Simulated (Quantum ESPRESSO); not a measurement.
```
! title: LiCl (Fm-3m): phonons by linear response
! method: DFT PBE, scalar-relativistic, plane waves, PseudoDojo norm-conserving pseudopotentials
! program: Quantum ESPRESSO 7.5
! settings of one run: cutoff 81 Ry, 8×8×8 k-mesh, fixed occupations, response threshold 1.00e-18, field response on, 4×4×4 q-mesh
! notes: The database entry behind the starting cell differs from later determinations by our own check (0.1 to 0.3 % short, probably kX units). These are harmonic frequencies at zero temperature: anharmonic shifts and linewidths and thermal expansion are left out.
! space group after relaxation: Fm-3m
! volume per atom: 17.1 Å³
! gap on the k-mesh: 6.26 eV
! highest optical zone-centre mode (no LO-TO term): 167.5 cm⁻¹
! highest mode moved by the LO-TO term: 383.5 cm⁻¹
! mean high-frequency dielectric constant: 2.95
! largest Born charge in size (third of the trace): 1.19 e
! mean static dielectric constant: 15.5
! q mesh: 4×4×4
! lowest mode on the q mesh (acoustic ones at the zone centre apart): 74.2 cm⁻¹
! zero-point energy per atom: 33.6 meV
! heat capacity at 300 K: 23.3 J/(mol atoms K)
! vibrational entropy at 300 K: 31.1 J/(mol atoms K)
! imaginary modes on the q mesh: none
CELL_PARAMETERS angstrom
-2.57499 0.00000 2.57499
0.00000 2.57499 2.57499
-2.57499 2.57499 0.00000
ATOMIC_POSITIONS crystal
Li 0.00000 0.00000 0.00000
Cl 0.50000 0.50000 0.50000
```

Measured cost of this study's runs, whether or not they are used above (PBE, LiCl, 2 atoms), on shared hosts:

| program | run | k-mesh | cutoff | q-mesh | hardware | runs | wall time |
| --- | --- | --- | --- | --- | --- | --- | --- |
| Quantum ESPRESSO's pw.x | SCF | 6×6×6 | 81 Ry | – | 4 MPI ranks of Arm Neoverse V2 | 1 | 2 s |
| Quantum ESPRESSO's pw.x | cell relaxation | 8×8×8 | 97 Ry | – | 4 MPI ranks of Arm Neoverse V2 | 1 | 20 s |
| Quantum ESPRESSO's pw.x | SCF | 8×8×8 | 81 Ry | – | 4 MPI ranks of Arm Neoverse V2 | 4 | 3.1 to 4.7 s each |
| Quantum ESPRESSO's ph.x | phonons by linear response | 8×8×8 | 81 Ry | 4×4×4 | 4 MPI ranks of Arm Neoverse V2 | 1 | 15 min |
| Quantum ESPRESSO's q2r.x | real-space force constants | 8×8×8 | 81 Ry | 4×4×4 | 1 thread of Arm Neoverse V2 | 1 | 0.49 s |
| Quantum ESPRESSO's matdyn.x | phonon dispersion | 8×8×8 | 81 Ry | 4×4×4 | 1 thread of Arm Neoverse V2 | 2 | 0.49 to 0.5 s each |
| Quantum ESPRESSO's matdyn.x | phonon density of states | 8×8×8 | 81 Ry | 4×4×4 | 1 thread of Arm Neoverse V2 | 1 | 3 s |
| Quantum ESPRESSO's dynmat.x | zone-centre modes, IR and Raman | 8×8×8 | 81 Ry | – | 1 thread of Arm Neoverse V2 | 3 | 0.46 to 0.47 s each |
| Quantum ESPRESSO's dynmat.x | zone-centre modes, IR and Raman (altered settings) | 8×8×8 | 81 Ry | – | 1 thread of Arm Neoverse V2 | 1 | 0.46 s |
| Quantum ESPRESSO's ph.x | phonons by linear response | 8×8×8 | 81 Ry | – | 4 MPI ranks of Arm Neoverse V2 | 2 | 43 to 44 s each |

Each time is that of one step. Some steps read the files of earlier runs, which need not all be listed here.

[Host names and launcher messages were left out of these logs when they were recorded.]

[Logs are printed without paths, hosts, clocks, repeated set-up lines and the standing remarks that a program may print on its own settings, such as how far it seeks lower states.]

[Hosts, paths, dates, database ids (printed as entryN), source tags and the programs' standing remarks are cut or masked in the printed files.]
